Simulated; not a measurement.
**LuTe (Fm-3m): a soft mode frozen in**

Aim: this structure of LuTe (Fm-3m) is to be tested for unstable modes, and one is followed downhill.

Calculated with an electronic-structure code; DFT PBEsol, scalar-relativistic, plane waves, PAW; PAW set soft_1.

### 1. The starting structure

The structure is cubic, space group Fm-3m (No. 225). The conventional cell has a = 5.950 Å, b = 5.950 Å, c = 5.950 Å, α = 90.00°, β = 90.00°, γ = 90.00°. Lu has 6 Te at 2.97 Å nearest. Nearest to Te lie 6 Lu at 2.97 Å. Farther neighbours and most contacts between anions are not listed.

### 2. Response at finite wavevector

The cell comes from relaxations at this level that are not shown. Stability and thermal properties need the whole zone. Linear response on a 4×4×4 q mesh gives force constants as far as a supercell of that size would.

Contents of input.yaml:

```yaml
crystal:
  lattice:
    - [0.0, 2.9748952335, 2.9748952335]
    - [2.9748952335, 0.0, 2.9748952335]
    - [2.9748952335, 2.9748952335, 0.0]
  atoms:
    - { symbol: Lu, position: [0.0, 0.0, 0.0] }
    - { symbol: Te, position: [0.5, 0.5, 0.5] }
kpoints:
  mp_grid: { grid: [12, 12, 12] }
hamiltonian:
  xc: pbesol
  pseudopotentials: { kind: paw, paw: { folder: soft_1 }, xc_functional: pbe }
scf:
  occupations: { method: methfessel_paxton, width: 0.2 }
output:
  eigenvalues: true
phonons:
  method: dfpt
  qmesh: [4, 4, 4]
  temperatures: { t_max: 1000, t_step: 50 }
  qpath:
    path:
      - [[0.0, 0.0, 0.0], [0.5, 0.0, 0.5], [0.625, 0.25, 0.625]]
      - [[0.375, 0.375, 0.75], [0.0, 0.0, 0.0], [0.5, 0.5, 0.5], [0.5, 0.25, 0.75], [0.5, 0.0, 0.5]]
    npoints: 10
```

On the command line:

```console
$ dft run input.yaml --threads 4 --pin off --max-ram 10240MiB --backend cpu --events-out ev --progress --plain --runs-dir out
```

Numbers of over 12 decimals in the logs are rounded to 6 here.

Output:

```text
Engine: dft, aarch64-unknown-linux-gnu
Pseudopotentials: kind: paw
Pseudopotential: Lu, paw, valence charge 25, recommended cutoff 420 eV (normal), soft_1/Lu.paw
Pseudopotential: Te, paw, valence charge 16, recommended cutoff 420 eV (normal), soft_1/Te.paw
Functional definition: PBEsol
  exchange = pbesol_x
  correlation = pbesol_c
Crystal: 2 atoms, lattice volume = 52.656 Å³
Basis set: ecut = 420 eV, 965 PW (Γ), exchange–correlation on 60×60×60 points (8 copies of the dense FFT grid, shifted against one another)
Bands: 25, of which v1, the nominal top of the filled ones, is band 21 counted from 1 (20 counted from 0)
Symmetry: 48 space group operations
k-points: 72 of 1728
Non-local potential: Lu, projectors of the file, l = 0: 3, l = 1: 2, l = 2: 2, l = 3: 3
Non-local potential: Te, projectors of the file, l = 0: 2, l = 1: 2, l = 2: 2, l = 3: 1
PAW form: soft (Blöchl's): semilocal exchange-correlation on the pseudo side does not see the compensation charge
PAW frozen core: Lu, regenerated for the run's functional, and the local potential with it (the file was generated under x = pbe(κ = 0.804, μ = 0.219515), c = pbe(β = 0.066725))
PAW frozen core: Te, regenerated for the run's functional, and the local potential with it (the file was generated under x = pbe(κ = 0.804, μ = 0.219515), c = pbe(β = 0.066725))
PAW one-centre angular grid: Lu, 590 points (default); XC on 64 Gauss nodes
PAW one-centre angular grid: Te, 590 points (default); XC on 64 Gauss nodes
Initial density: superposition of atomic densities (chi_scale 0.1, normalization cell, long waves kept (reshape's long-wave potential 0.00 eV rms))
Initial wavefunctions: pseudopotential atomic-orbital guess
Functional: x = pbesol(κ = 0.804, μ = 0.123457), c = pbesol(β = 0.046)
SCF iter   1: F=—  HF=-21516.927507 eV  |F-HF|=—  |Δ(HF+E_count)|=         —  Δρ=5.81e-2  dr2=2.88e0  ethr=3.10e-3  ⟨swp⟩=7.4  Hψ=19481  notcnv=0
automatic band count: the SCF goes on with 29 bands, as 25 were too few: the levels above may hold too much charge
preconditioner: auto → Kerker (q_TF=auto, 2.617 Å⁻¹)  [metal: Δε(μ)=0.024 eV  Ē_g=11.678 eV  σ=0.200 eV  W_gap=0.10  n_scr=14 (ndim 8)  ℏωp=24.5 eV  f_vac=0.000  D(μ)=1.04/eV (n_scr^D=8)]
SCF iter   2: F=—  HF=-21516.220997 eV  |F-HF|=—  |Δ(HF+E_count)|=   7.07e-1  S|Δr|=    0.00e0  Δρ=2.47e-2  dr2=6.18e-1  ethr=3.10e-3  ⟨swp⟩=4.6  Hψ=5356  notcnv=0  defer=190
SCF iter   3: F=—  HF=-21516.069447 eV  |F-HF|=—  |Δ(HF+E_count)|=   1.52e-1  S|Δr|=    0.00e0  Δρ=1.94e-2  dr2=2.52e-1  ethr=1.51e-3  ⟨swp⟩=3.6  Hψ=4711  notcnv=0  defer=192
SCF iter   4: F=—  HF=-21515.904721 eV  |F-HF|=—  |Δ(HF+E_count)|=   1.65e-1  S|Δr|=    0.00e0  Δρ=4.36e-3  dr2=8.12e-3  ethr=6.14e-4  ⟨swp⟩=3.3  Hψ=5582  notcnv=0  defer=193
SCF iter   5: F=—  HF=-21515.920757 eV  |F-HF|=—  |Δ(HF+E_count)|=   1.60e-2  S|Δr|=    0.00e0  Δρ=2.15e-3  dr2=1.14e-3  ethr=1.98e-5  ⟨swp⟩=2.8  Hψ=4790  notcnv=0  defer=194
SCF iter   6: F=—  HF=-21515.919909 eV  |F-HF|=—  |Δ(HF+E_count)|=   8.48e-4  S|Δr|=    0.00e0  Δρ=3.69e-4  dr2=6.57e-5  ethr=2.79e-6  ⟨swp⟩=2.3  Hψ=3424  notcnv=0  defer=194
SCF iter   7: F=—  HF=-21515.919978 eV  |F-HF|=—  |Δ(HF+E_count)|=   6.91e-5  S|Δr|=    0.00e0  Δρ=1.17e-4  dr2=8.06e-6  ethr=1.60e-7  ⟨swp⟩=2.8  Hψ=3601  notcnv=0  defer=194
SCF iter   8: F=—  HF=-21515.919978 eV  |F-HF|=—  |Δ(HF+E_count)|=   4.03e-7  S|Δr|=    0.00e0  Δρ=3.17e-5  dr2=8.56e-7  ethr=1.97e-8  ⟨swp⟩=2.5  Hψ=3447  notcnv=0  defer=194
SCF iter   9: F=—  HF=-21515.919978 eV  |F-HF|=—  |Δ(HF+E_count)|=   4.58e-7  S|Δr|=    0.00e0  Δρ=8.11e-6  dr2=3.94e-8  ethr=2.09e-9  ⟨swp⟩=2.3  Hψ=3547  notcnv=0  defer=194
SCF iter  10: F=—  HF=-21515.919978 eV  |F-HF|=—  |Δ(HF+E_count)|=   5.12e-9  S|Δr|=    0.00e0  Δρ=1.72e-6  dr2=1.86e-9  ethr=9.62e-11  ⟨swp⟩=2.5  Hψ=3603  notcnv=0  defer=194
SCF iter  11: F=—  HF=-21515.919978 eV  |F-HF|=—  |Δ(HF+E_count)|=  2.04e-10  S|Δr|=    0.00e0  Δρ=3.37e-7  dr2=5.29e-11  ethr=4.53e-12  ⟨swp⟩=2.6  Hψ=3459  notcnv=0  defer=194
SCF iter  12: F=—  HF=-21515.919978 eV  |F-HF|=—  |Δ(HF+E_count)|=  1.82e-11  S|Δr|=    0.00e0  Δρ=1.81e-7  dr2=1.28e-11  ethr=1.00e-12  ⟨swp⟩=18.5  Hψ=19591  notcnv=0
SCF iter  13: F=-21515.919978 eV  HF=-21515.919978 eV  |F-HF|=0.00e0  |Δ(HF+E_count)|=  1.46e-11  S|Δr|=    0.00e0  Δρ=3.53e-8  dr2=5.06e-13  ethr=1.00e-12  ⟨swp⟩=8.2  Hψ=11989  notcnv=0
SCF 1 converged in 13 iterations: F = -21515.919978 eV  dr2 = 5.06e-13
  greatest PAW one-centre occupation: 0.998 electrons in one spin orbital (limit 2), on the Te atom at site 1 (counted from 0), in its partial waves of l = 2
phonons: the bands overlap, so this run is a metal and interpolates without the dipole-dipole term. If the crystal is really an insulator or semiconductor, its LO-TO splitting is missing
NSCF: frozen V_eff on 72 k-points
WARN: eigensolver did not converge (k=41): 1 band(s) unlocked after 20 sweeps at ethr=1.07e-12 eV (storage-precision floor; scheduled 1.00e-12 eV) (lowest unlocked band 28, counted from 0; max residual 3.81e-6 eV among the unlocked bands, 3.81e-6 eV over every band; other slots of this pass that fall short are told together in one closing line; warning suppressed until the next SCF loop or pass starts)
NSCF: frozen V_eff on 163 k-points
DFPT response loops at q = (0, 0, 0) (fractional): preconditioner auto → Kerker (q_TF=auto, 2.617 Å⁻¹) (partly filled bands, converged f_vac=0.000); β = 1.00, the filter's whole step (`scf.mixing.beta` (0.50) is not read by the response loops under this deck's `scf.mixing.preconditioner`; to damp them name `kerker` or `kerker_dos`, under which they read `scf.mixing.beta`, and type it under 1.00, their step now; both keys bind the ground state too); Broyden in place of MSR1
NSCF: frozen V_eff on 1872 k-points
DFPT response loops at q = (0, 0, 0.25) (fractional): mixed as the last ones told, above
NSCF: frozen V_eff on 952 k-points
DFPT response loops at q = (0, 0, -0.5) (fractional): mixed as the last ones told, above
NSCF: frozen V_eff on 1020 k-points
DFPT response loops at q = (0, 0.25, 0.25) (fractional): mixed as the last ones told, above
NSCF: frozen V_eff on 3456 k-points
DFPT response loops at q = (0, 0.25, -0.5) (fractional): mixed as the last ones told, above
NSCF: frozen V_eff on 1872 k-points
DFPT response loops at q = (0, 0.25, -0.25) (fractional): mixed as the last ones told, above
NSCF: frozen V_eff on 560 k-points
DFPT response loops at q = (0, -0.5, -0.5) (fractional): mixed as the last ones told, above
NSCF: frozen V_eff on 1020 k-points
DFPT response loops at q = (0.25, -0.5, -0.25) (fractional): mixed as the last ones told, above
SCF converged after 13 iterations
Stability not checked: this state was not tested for a lower state beside it, because cold or Methfessel-Paxton smearing, or corrected tetrahedra, fill the levels in a way that the test cannot read (fill_not_monotonic; see scf.lower_state_search)
Free energy (F): -21515.919978 eV
Harris-Foulkes:  -21515.919978 eV  (|F-HF|=0.00e0)
Internal energy: -21515.923378 eV  (E = F + TS)
E sigma→0 (E₀):  -21515.920828 eV
Entropy (-TS):   0.003400 eV (1.700 meV/atom)
Fermi energy:    15.008555 eV
--- Per-component energies (eV) ---
  E_band       = -192.032665
  E_kinetic    = 595.557448
  E_local      = -8337.505535  (includes V_loc(G=0)·N_el)
  E_nonlocal   = 755.416822
  E_hartree    = 3638.839610
  E_xc         = -329.360164
  E_vxc        = -356.212614  (∫ρ·V_xc dr)
  E_paw        = -11897.592411  (= ΣΔE_a)
  E_vpaw       = -126.968116  (= ΣTr[D̂ρ^β])
  E_aug_tail   = 0.000072  (compensation charges beyond the density's cutoff)
  E_ewald      = -5942.845918
  E_core_change = 1.566696  (= ΣΔE_core)
  E_smearing   = 0.003400  (= −TS)
  E_closure    = -0.000000  (closes the sum)
  Σ components = -21515.919978   (vs F -21515.919978, Δ=0.00e0)
--- Band table (eV; the first three rows and the last of 72) ---
  k-point 0: bands = [... 17 lower, 12.8455, 12.8455, 12.8455, 14.7218, 14.7218, 14.7218, 15.4640, 15.4640, ... 4 higher]
  k-point 1: bands = [... 17 lower, 12.1778, 12.5414, 12.5414, 14.8648, 14.8648, 14.8747, 15.8438, 15.8438, ... 4 higher]
  k-point 2: bands = [... 17 lower, 11.0056, 11.9645, 11.9645, 14.9868, 15.1759, 15.1759, 16.7512, 16.7512, ... 4 higher]
  k-point 71: bands = [... 17 lower, 9.8792, 9.8792, 9.9263, 15.8872, 15.9304, 15.9304, 18.0309, 18.1494, ... 4 higher]
--- Phonons (Γ-DFPT): 2 representative perturbations + reference (Σ response iterations 6) ---
  ASR residual: 1.054e-4 → 0.000e0 eV/Å²; symmetrization residual: 1.796e-5 eV/Å²
  ASR residual per site (eV/Å²): 1.05e-4 3.43e-5
  Γ frequencies (cm⁻¹): 0.00 0.00 0.00 152.56 152.56 152.56
--- Phonons (arbitrary-q DFPT): 8 irreducible q on the 4×4×4 mesh ---
  q = [0.0000, 0.0000, 0.0000] (star 1, of the zone-centre solve; hermiticity 5.69e-6, symmetrization 6.89e-12): -0.00 -0.00 0.00 152.56 152.56 152.56
  q = [0.0000, 0.0000, 0.2500] (star 8, 2 solved perturbations on 936 of 1728 k-point pairs; hermiticity 1.40e-6, symmetrization 4.27e-12): 56.46 56.46 62.24 144.18 144.18 146.27
  q = [0.0000, 0.0000, -0.5000] (star 4, 2 solved perturbations on 476 of 1728 k-point pairs; hermiticity 1.79e-13, symmetrization 1.98e-12): 59.45 87.32 87.32 128.85 128.85 140.37
  q = [0.0000, 0.2500, 0.2500] (star 6, 4 solved perturbations in 1608 linear systems a pass and spin channel, the states on 510 of 1728 k-point pairs; hermiticity 1.30e-6, symmetrization 1.19e-12): 23.12 23.12 80.82 133.61 153.87 153.87
  q = [0.0000, 0.2500, -0.5000] (star 24, 4 solved perturbations in 5328 linear systems a pass and spin channel, the states on 1728 of 1728 k-point pairs; hermiticity 3.37e-6, symmetrization 1.96e-12): 19.29 55.75 57.28 146.08 146.28 148.73
  q = [0.0000, 0.2500, -0.2500] (star 12, 4 solved perturbations in 2892 linear systems a pass and spin channel, the states on 936 of 1728 k-point pairs; hermiticity 3.12e-6, symmetrization 4.58e-12): 24.83 67.37 82.95 128.31 136.44 152.33
  q = [0.0000, -0.5000, -0.5000] (star 3, 4 solved perturbations in 886 linear systems a pass and spin channel, the states on 280 of 1728 k-point pairs; hermiticity 2.02e-6, symmetrization 3.42e-12): -36.97 6.28 6.28 153.69 153.69 157.62
  q = [0.2500, -0.5000, -0.2500] (star 6, 4 solved perturbations in 1544 linear systems a pass and spin channel, the states on 510 of 1728 k-point pairs; hermiticity 1.59e-6, symmetrization 1.53e-12): -15.45 -15.45 70.76 131.60 154.70 154.70
  sum rule: each row above includes the acoustic sum rule's correction from the zone centre's row sums; it moved no ω² by more than (0.40 cm⁻¹)²
  mesh force constants: q→R imaginary residual 6.56e-18; ASR residual 1.054e-4 → 0.000e0 eV/Å²; symmetrization residual 5.329e-15 eV/Å²
  interpolated dispersion: 62 rows × 6 modes
  density of states and harmonic sums: on the 20×20×20 q-mesh, interpolated from the force constants of a 4×4×4 supercell (no non-analytic term)
  largest difference from the sums on the solved wave vectors: F 1.53e-2 eV, S 1.75e-5 and C_V 1.23e-6 eV/K
  zero-point energy: 0.035742 eV/cell   skipped modes (ω ≤ 0): 72, of them read as no rigid motion or as one in doubt: 69 (2.666e-1 modes/cell left out, lowest -38.59 cm⁻¹)   left out of the sums: 4.45e-2 of the cell's modes: C_V's classical limit lies that fraction below 3 k_B per atom; for a crystal, a wire or a layer, F and S can be off by more, and a phonons.interpolated_qmesh denser along its periods is the remedy for the sampling
```

It took 8.1 min on 4 threads of Arm Neoverse V2, shared host; peak memory 5.7 GiB; 31 min of CPU time.

Numbers from this step:

```
volume per atom                                         : 26.33 Å³
gap on the k-mesh                                       : 0 eV
sum-rule residual before enforcement                    : 1.05e-4 eV/Å²
lowest frequency on the path                            : -38.76 cm⁻¹
point group                                             : m-3m
highest frequency on the path or at a solved wavevector : 157.6 cm⁻¹
highest optical mode at the zone centre (no LO-TO term) : 152.6 cm⁻¹
lowest optical zone-centre mode                         : 152.6 cm⁻¹
lowest mode on the q mesh (acoustic modes at Γ apart)   : -36.97 cm⁻¹
```

Frequencies (cm⁻¹) solved at each irreducible wavevector; negative means imaginary. Frequencies by wavevector, by row:

| q in reciprocal lattice units | star | mode 1 | mode 2 | mode 3 | mode 4 | mode 5 | mode 6 |
| --- | --- | --- | --- | --- | --- | --- | --- |
| 0 0 0 | 1 | 0 | 0 | 0 | 152.6 | 152.6 | 152.6 |
| 0 0 0.25 | 8 | 56.5 | 56.5 | 62.2 | 144.2 | 144.2 | 146.3 |
| 0 0 -0.5 | 4 | 59.5 | 87.3 | 87.3 | 128.8 | 128.8 | 140.4 |
| 0 0.25 0.25 | 6 | 23.1 | 23.1 | 80.8 | 133.6 | 153.9 | 153.9 |
| 0 0.25 -0.5 | 24 | 19.3 | 55.8 | 57.3 | 146.1 | 146.3 | 148.7 |
| 0 0.25 -0.25 | 12 | 24.8 | 67.4 | 83 | 128.3 | 136.4 | 152.3 |
| 0 -0.5 -0.5 | 3 | -37 | 6.3 | 6.3 | 153.7 | 153.7 | 157.6 |
| 0.25 -0.5 -0.25 | 6 | -15.4 | -15.4 | 70.8 | 131.6 | 154.7 | 154.7 |

Interpolated from a 4×4×4 q mesh. Phonon branches along the path, in cm⁻¹:

```csv
point,branch 1,branch 2,branch 3,branch 4,branch 5,branch 6
Γ,0,0,0,153,153,153
halfway,23,23,81,134,154,154
X,-37,6,6,154,154,158
halfway,-38,28,29,152,152,157
U,-37,49,52,146,146,155
jump to K,-37,49,52,146,146,155
halfway,31,71,75,134,139,153
Γ,0,0,0,153,153,153
halfway,56,56,62,144,144,146
L,60,87,87,129,129,140
halfway,32,52,80,132,146,148
W,-16,-16,71,132,155,155
halfway,-38,26,45,145,154,156
X,-37,6,6,154,154,158
```

The phonon branches as a text plot (rows in cm⁻¹):

```
    154 |**********************************            **********
    145 |  **    *       ***     ***       ****    *****     **
    137 |    ****          *******           ********       *
    129 |                    ***               *************
    121 |
    113 |
    104 |
     96 |
     88 |                                       ****
     80 |    ***             ***               *   *****
     72 |                   *  **             *     *   ****
     63 |   *   *          ****  *          ******   *      *
     55 |                 **      **       **     **  *      *
     47 |  *     *       **       **      **        *
     39 |               *           *     *          * *      *
     31 |              *       ***  *    *            * *
     23 | *  *******         **   ** *   *             *    ****
     14 |  **       * *             **  *               *      **
      6 | *       ** *               *                     *    *
     -2 |*                            **
    -10 |                                                *
    -18 |                   *                             *
    -27 |                  *                               *
    -35 |           *******                                 *****
         Γ           X  U|K            Γ         L        W     X
```

Symmetry leaves 8 wavevectors to solve. The lowest mode among them, the acoustic zeros apart, lies at q = (0, -0.5, -0.5) and is imaginary, 37.0i cm⁻¹, so the energy falls along it.

### 3. The mode frozen in, largest atomic shift 0 Å

The mode followed lies at q = (0.25, -0.5, -0.25) with frequency 15.5i cm⁻¹ and is 2-fold degenerate, one of the unstable modes though not the softest. At small amplitude the distorted cell has space group no. 70 by a symmetry search on the positions. The undistorted cell that holds it gives the zero of energy on the same k mesh.

System of this step: LuTe. It takes space group Fm-3m (No. 225, cubic). Conventional cell: a = 5.950 Å, b = 5.950 Å, c = 5.950 Å, α = 90.00°, β = 90.00°, γ = 90.00°. Lu has 6 Te at 2.97 Å nearest. Nearest to Te lie 6 Lu at 2.97 Å. Farther neighbours and most contacts between anions are not listed.

input.yaml, the sections that differ from step 2:

```yaml
crystal:
  lattice:
    - [0.0, 0.0, -5.9497904669]
    - [5.9497904669, 0.0, 0.0]
    - [2.9748952335, -5.9497904669, -2.9748952335]
  atoms:
    - { symbol: Lu, position: [0.5, 0.5, 0.0] }
    - { symbol: Lu, position: [0.0, 0.0, 0.0] }
    - { symbol: Lu, position: [0.25, 0.75, 0.5] }
    - { symbol: Lu, position: [0.75, 0.25, 0.5] }
    - { symbol: Te, position: [0.5, 0.0, 0.0] }
    - { symbol: Te, position: [0.0, 0.5, 0.0] }
    - { symbol: Te, position: [0.25, 0.25, 0.5] }
    - { symbol: Te, position: [0.75, 0.75, 0.5] }
kpoints:
  mp_grid: { grid: [8, 8, 8] }
output:
  forces: true
  stress: true
  eigenvalues: true
# hamiltonian, scf: as in step 2
# phonons: removed
```

Output:

```text
[...]
Crystal: 8 atoms, lattice volume = 210.623 Å³
Basis set: ecut = 420 eV, 4071 PW (Γ), exchange–correlation on 80×80×100 points (8 copies of the dense FFT grid, shifted against one another)
Bands: 99, of which v1, the nominal top of the filled ones, is band 82 counted from 1 (81 counted from 0)
Symmetry: 64 space group operations
[...]
k-points: 59 of 512
[...]
k-point 0: bands = [... 78 lower, 12.8451, 12.8453, 12.8676, 14.7224, 14.7225, 14.7225, 15.1450, 15.4649, ... 13 higher]
  k-point 1: bands = [... 78 lower, 12.6732, 12.6732, 12.9173, 14.6120, 14.9699, 14.9699, 14.9980, 14.9980, ... 13 higher]
  k-point 2: bands = [... 78 lower, 12.3376, 12.3376, 13.0642, 14.0436, 14.0436, 14.3298, 15.5964, 15.6309, ... 13 higher]
  k-point 58: bands = [... 78 lower, 10.6860, 10.6860, 16.0045, 16.0045, 16.0045, 16.0045, 16.5380, 16.5380, ... 13 higher]
[key lines of the parts left out:]
SCF converged after 10 iterations
Free energy (F): -86063.657464 eV
Fermi energy:    14.990619 eV
P = ⅓ Tr σ = 0.0793 GPa (0.793 kbar)
```

Elapsed: 19 s, on 4 threads; peak memory 1.2 GiB.

Numbers from this step:

```yaml
pressure: 0.07933 GPa
energy_from_the_undistorted_cell: 0 meV/atom
```

The run ends at a pressure of 0.08 GPa.

### 4. The mode frozen in, largest atomic shift 0.22 Å

The atoms are moved along the unstable eigenvector, the largest shift by 0.22 Å, with the cell fixed.

input.yaml, the sections that differ from step 3:

```yaml
crystal:
  lattice:
    - [0.0, 0.0, -5.9497904669]
    - [5.9497904669, 0.0, 0.0]
    - [2.9748952335, -5.9497904669, -2.9748952335]
  atoms:
    - { symbol: Lu, position: [0.4738539546, 0.5261460454, 0.0] }
    - { symbol: Lu, position: [0.0261460454, -0.0261460454, 0.0] }
    - { symbol: Lu, position: [0.2238539546, 0.7761460454, 0.5] }
    - { symbol: Lu, position: [0.7761460454, 0.2238539546, 0.5] }
    - { symbol: Te, position: [0.5225989795, 0.0225989795, 0.0] }
    - { symbol: Te, position: [-0.0225989795, 0.4774010205, 0.0] }
    - { symbol: Te, position: [0.2725989795, 0.2725989795, 0.5] }
    - { symbol: Te, position: [0.7274010205, 0.7274010205, 0.5] }
# kpoints, hamiltonian, scf, output: as in step 3
```

Output:

```text
[...]
Crystal: 8 atoms, lattice volume = 210.623 Å³
Basis set: ecut = 420 eV, 4071 PW (Γ), exchange–correlation on 80×80×100 points (8 copies of the dense FFT grid, shifted against one another)
Bands: 99, of which v1, the nominal top of the filled ones, is band 82 counted from 1 (81 counted from 0)
Symmetry: 8 space group operations
[...]
k-points: 95 of 512
[...]
k-point 0: bands = [... 78 lower, 12.8498, 12.9069, 12.9808, 14.6400, 14.6911, 14.8838, 14.9519, 15.4638, ... 13 higher]
  k-point 1: bands = [... 78 lower, 12.5881, 12.7326, 13.0225, 14.5535, 14.9152, 14.9246, 14.9868, 15.1517, ... 13 higher]
  k-point 2: bands = [... 78 lower, 12.2385, 12.3996, 13.1305, 13.9517, 14.1454, 14.4359, 15.5149, 15.7438, ... 13 higher]
  k-point 94: bands = [... 78 lower, 11.0468, 11.0468, 15.8706, 15.8706, 16.1079, 16.1079, 16.2737, 16.2737, ... 13 higher]
[key lines of the parts left out:]
SCF converged after 11 iterations
Free energy (F): -86063.677322 eV
Fermi energy:    14.894457 eV
P = ⅓ Tr σ = -0.1512 GPa (-1.512 kbar)
```

Run time: 32 s. Hardware: 4 threads; peak memory 1.6 GiB; 2.1 min of CPU time.

This step gave:

```
pressure                         : -0.1512 GPa
energy from the undistorted cell : -2.87 meV/atom
```

The energy, extrapolated to zero smearing, is -2.87 meV/atom against the undistorted cell.

The run ends at a pressure of -0.15 GPa, with forces up to 0.015 eV/Å.

[end of part 1 of 2]

[Logs are printed without paths, hosts, clocks, repeated set-up lines and the standing remarks that a program may print on its own settings, such as how far it seeks lower states.]

[Hosts, paths, dates, database ids (printed as entryN), source tags and the programs' standing remarks are cut or masked in the printed files.]
